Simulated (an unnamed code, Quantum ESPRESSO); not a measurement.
## Optical response of a layer of MoS2

A sheet has no bulk dielectric constant, so the results for MoS2 are given per area. The cell is first relaxed with the unnamed code.

Program: Quantum ESPRESSO 7.5. Level of theory: DFT, PBE, plane waves with norm-conserving potentials (PseudoDojo), scalar-relativistic, independent-particle optical response without local fields and without the non-local commutator. Results are calculated unless marked as measured.

Most raw output is cut from this account.

### Step 1. The starting structure

The cell holds 3 atoms: 1 Mo and 2 S. Cell: a = 3.169 Å, b = 3.169 Å, c = 30.061 Å, α = 90.0°, β = 90.0°, γ = 120.0°. It derives from MoS2. One layer cut from layered MoS2. Vacuum lies along c. The height across the vacuum is the one that the program set for its solve, not the one typed.

### Step 2. Relaxation

The structure was built or cut out here, so it is relaxed before any spectrum is computed.

This step: DFT, PBE, plane-wave PAW, default files, scalar-relativistic, relaxation (unnamed code).

The input, input.yaml:

```yaml
crystal:
  lattice:
    - [3.1689999973, 0.0, 0.0]
    - [-1.5844999987, 2.7444345023, 0.0]
    - [0.0, 0.0, 19.130296]
  atoms:
    - { symbol: Mo, position: [0.0, 0.0, 0.5] }
    - { symbol: S, position: [0.6666666667, 0.3333333333, 0.41818485] }
    - { symbol: S, position: [0.6666666667, 0.3333333333, 0.58181515] }
  periodic: [true, true, false]
kpoints:
  mp_grid: { grid: [8, 8, 1] }
scf:
  occupations: { method: fermi_dirac, width: 0.05 }
hamiltonian:
  xc: pbe
output:
  forces: true
  stress: true
relax:
  f_tol: 0.02
  max_steps: 50
  cell: {}
```

Launch:

```console
$ dft run input.yaml --threads 4 --pin off --max-ram 8192MiB --backend cpu --events-out ev --progress --plain --runs-dir out
```

It took 5.5 s on 4 threads of Arm Neoverse V1, shared host; peak memory 0.48 GiB.

With the open boundary the program solves in a cell lengthened to 30.1 Å along the normal; volumes below are of that cell.

The steps of the relaxation:

```
step  energy less that of the first step (eV)  largest force component (eV/Å)  volume (Å³)
   1                                   0.0000                          0.0521       261.44
   2                                  -0.0020                          0.0493       264.80
   3                                  -0.0023                          0.0264       264.04
   4                                  -0.0023                          0.0001       264.03
  5*                                  -0.0023                          0.0002       264.03
```

Relaxation steps marked * repeat the geometry before them on a plane-wave basis chosen anew for their cell, so energy and pressure can jump there.

Forces are held to the 12 operations that the run works with; a distortion that breaks them can't arise in this run.

```
cell as run  before  after  change
      a (Å)   3.169  3.185  +0.5 %
      b (Å)   3.169  3.185  +0.5 %
```

The relaxed structure:

```xyz
3
Lattice="3.1847 0.0000 0.0000 -1.5923 2.7580 0.0000 0.0000 0.0000 30.0606" Properties=species:S:1:pos:R:3
Mo    0.0000    0.0000    9.5651
S     1.5923    0.9193    8.0024
S     1.5923    0.9193   11.1279
```

The relaxation ends with a largest force component of 1.7e-4 eV/Å.

### Step 3. Ground state

First the ground state: is it a metal or has it a gap?

This step: DFT, PBE, plane waves with norm-conserving potentials (PseudoDojo), scalar-relativistic, ground state (Quantum ESPRESSO 7.5).

The cell differs from the one that the last finished run ended in (c 30.061 → 19.130 Å).

The input, scf.in:

```
&control
  calculation = 'scf'
  prefix = 'x'
  outdir = './tmp'
  pseudo_dir = './'
  verbosity = 'high'
/
&system
  ibrav = 0
  nat = 3
  ntyp = 2
  ecutwfc = 70
  occupations = 'smearing'
  smearing = 'fd'
  degauss = 0.003675
  nbnd = 17
/
&electrons
  conv_thr = 1e-09
  electron_maxstep = 100
/
ATOMIC_SPECIES
  Mo 1.0 Mo.upf
  S 1.0 S.upf
CELL_PARAMETERS angstrom
  3.184678895285 0.000000000029 0.000000000000
  -1.592339447668 2.758012826198 0.000000000000
  0.000000000000 0.000000000000 19.130296000000
ATOMIC_POSITIONS crystal
  Mo 1.000000000000 0.000000000000 0.500000000000
  S 0.666666666667 0.333333333333 0.418312269500
  S 0.666666666667 0.333333333333 0.581687730500
K_POINTS automatic
  8 8 1 0 0 0
```

Launch:

```console
$ mpirun -n 4 pw.x -nk 4 -in scf.in
```

Read-outs, printed or worked out from the files:

| Property | Result |
| --- | --- |
| total energy | -184.9 Ry |
| gap on the k-mesh | 1.837 eV |
| direct gap on the mesh | 1.984 eV |

There is a gap, 1.84 eV on this mesh (points off the mesh can give less), so no carriers' term is needed.

### Step 4. Ground state with the final occupations

With the gap or the metal settled, the ground state is repeated with the fitting occupations, and the later steps take its density.

Edit scf.in of step 3 so:

```diff
@@ -12,6 +12,3 @@
   ecutwfc = 70
-  occupations = 'smearing'
-  smearing = 'fd'
-  degauss = 0.003675
-  nbnd = 17
+  occupations = 'fixed'
 /
```

Launch:

```console
$ mpirun -n 4 pw.x -nk 4 -in scf.in
```

### Step 5. Bands on the whole mesh, 20×20×1

At the fixed density, many empty bands are solved on the mesh of the response, since the spectrum sums over them.

This step: DFT, PBE, plane waves with norm-conserving potentials (PseudoDojo), scalar-relativistic, bands at fixed density (Quantum ESPRESSO 7.5).

nscf.in, as its differences from scf.in of step 4:

```diff
@@ -1,3 +1,3 @@
 &control
-  calculation = 'scf'
+  calculation = 'nscf'
   prefix = 'x'
@@ -5,3 +5,2 @@
   pseudo_dir = './'
-  verbosity = 'high'
 /
@@ -13,2 +12,5 @@
   occupations = 'fixed'
+  nbnd = 42
+  nosym = .true.
+  noinv = .true.
 /
@@ -17,2 +19,3 @@
   electron_maxstep = 100
+  diago_full_acc = .true.
 /
@@ -30,2 +33,2 @@
 K_POINTS automatic
-  8 8 1 0 0 0
+  20 20 1 0 0 0
```

Launch:

```console
$ mpirun -n 4 pw.x -nk 4 -in nscf.in
```

### Step 6. Dielectric function

With the density converged, the vertical transitions are summed over the zone.

This step: DFT, PBE, plane waves with norm-conserving potentials (PseudoDojo), scalar-relativistic, independent-particle optical response without local fields and without the non-local commutator (Quantum ESPRESSO 7.5).

The input, epsilon.in:

```
&inputpp
  prefix = 'x'
  outdir = './tmp'
  calculation = 'eps'
/
&energy_grid
  smeartype = 'gauss'
  intersmear = 0.4
  wmin = 0.0
  wmax = 15
  nw = 500
/
```

Launch:

```console
$ mpirun -n 4 epsilon.x -nk 4 -in epsilon.in
```

Numbers from this step:

- static polarisability along x: 8.263 Å
- strongest absorbance peak: 2.849 eV
- peak absorbance: 21.18 %

Values under the direct gap are tails of Lorentzian lines. Absorbance of the free sheet, E ∥ x or y against photon energy; read off at these points:

```
photon energy (eV)  absorbance of the free sheet, E ∥ x or y (%)
              0.00                                             0
              0.50                                        0.0560
              1.00                                         0.297
              1.50                                          1.43
              2.00                                          5.44
              2.50                                          13.2
              2.86                                          21.2
              3.00                                          19.2
              3.50                                          16.5
              4.00                                          16.1
              4.33                                          18.4
              4.50                                          17.2
              5.00                                          16.4
              5.50                                          14.7
              6.00                                          15.6
              6.50                                          12.8
              7.00                                          10.8
              7.50                                          9.84
              8.00                                          7.05
              8.50                                          6.57
              9.00                                          9.36
              9.50                                          10.9
             10.00                                          12.7
             10.50                                          17.2
             10.73                                          18.6
             11.00                                          17.2
             11.50                                          15.0
             12.00                                          15.4
             12.50                                          13.3
             13.00                                          12.0
             13.50                                          12.3
             14.00                                          11.1
             14.50                                          10.0
             15.00                                          10.0
```

Values under the direct gap are tails of Lorentzian lines. The Im polarisability per area, E ∥ x or y by photon energy; read off at these points:

```
photon energy (eV)  Im polarisability per area, E ∥ x or y (Å)
              0.00                                           0
              0.50                                       0.176
              1.00                                       0.467
              1.50                                        1.52
              2.00                                        4.54
              2.50                                        9.72
              2.83                                        15.2
              3.00                                        12.6
              3.50                                        8.95
              4.00                                        7.62
              4.50                                        7.32
              5.00                                        6.21
              5.50                                        4.94
              6.00                                        4.88
              6.50                                        3.58
              7.00                                        2.72
              7.50                                        2.30
              8.00                                        1.49
              8.50                                        1.30
              9.00                                        1.81
              9.50                                        2.02
             10.00                                        2.30
             10.50                                        3.15
             10.73                                        3.38
             11.00                                        2.99
             11.50                                        2.44
             12.00                                        2.41
             12.50                                        1.95
             13.00                                        1.66
             13.50                                        1.65
             14.00                                        1.41
             14.50                                        1.22
             15.00                                        1.18
```

Table of Re polarisability per area, E ∥ x or y by photon energy:

photon energy (eV), Re polarisability per area, E ∥ x or y (Å) and a bar from the least value:
```
      0.0        8.3 #####################
      0.5        8.5 #####################
      1.0        9.2 ######################
      1.5       10.9 ##########################
      2.0       11.4 ###########################
      2.5       13.1 ##############################
      3.0        1.8 ########
      3.5        2.1 #########
      4.0        0.9 ######
      4.5       -0.6 ###
      5.0       -0.8 ###
      5.5       -1.1 ##
      6.0       -1.6 ##
      6.5       -2.4 
      7.0       -1.9 #
      7.5       -1.5 ##
      8.0       -1.3 ##
      8.5       -0.3 ####
      9.0        0.1 #####
      9.5        0.2 #####
     10.0        0.5 ######
     10.5       -0.1 #####
     11.0       -1.1 ##
     11.5       -1.3 ##
     12.0       -1.2 ##
     12.5       -1.4 ##
     13.0       -1.4 ##
     13.5       -1.3 ##
     14.0       -1.5 ##
     14.5       -1.4 ##
     15.0       -1.4 ##
```

The most distinct maxima of the absorbance of the free sheet, E ∥ x or y lie at 2.86, 4.33 and 10.73 eV, the highest at 2.86 eV. 

### Step 7. Outcome

| Property | Result |
| --- | --- |
| static polarisability along x | 8.26 Å |
| strongest absorbance peak | 2.85 eV |
| peak absorbance | 21.2 % |

In words: At this level (PBE, independent particles) the MoS2 sheet has a static in-plane polarisability of 8.26 Å and absorbs 7.5 % of green light at normal incidence. In the base run the highest peak of the absorbance is 21.2 % of normally incident light, at 2.85 eV (E ∥ x, up to 15 eV). Excitons and phonon-assisted transitions are missing, and so are local fields; PBE gaps are as a rule too small, which pulls the onset down and the polarisability up. epsilon.x leaves out the commutator of the non-local potential, so its intensities are off, as a rule too high. The sum runs over mesh points, so small or evenly spaced maxima can still be ripples of the mesh. In the base run the cell is 19.1 Å high, and the in-plane polarisability is (ε − 1) times that height over 4π; a run in another cell uses its own height. The mesh misses the corner K of the hexagonal zone, so gaps read from it can be too wide where band edges lie there.

[Machine, clock, banner and «Message from routine» lines are left out of the logs.]

[Logs are printed without paths, hosts, clocks, repeated set-up lines and the standing remarks that a program may print on its own settings, such as how far it seeks lower states.]

[Hosts, paths, dates, database ids (printed as entryN), source tags and the programs' standing remarks are cut or masked in the printed files.]
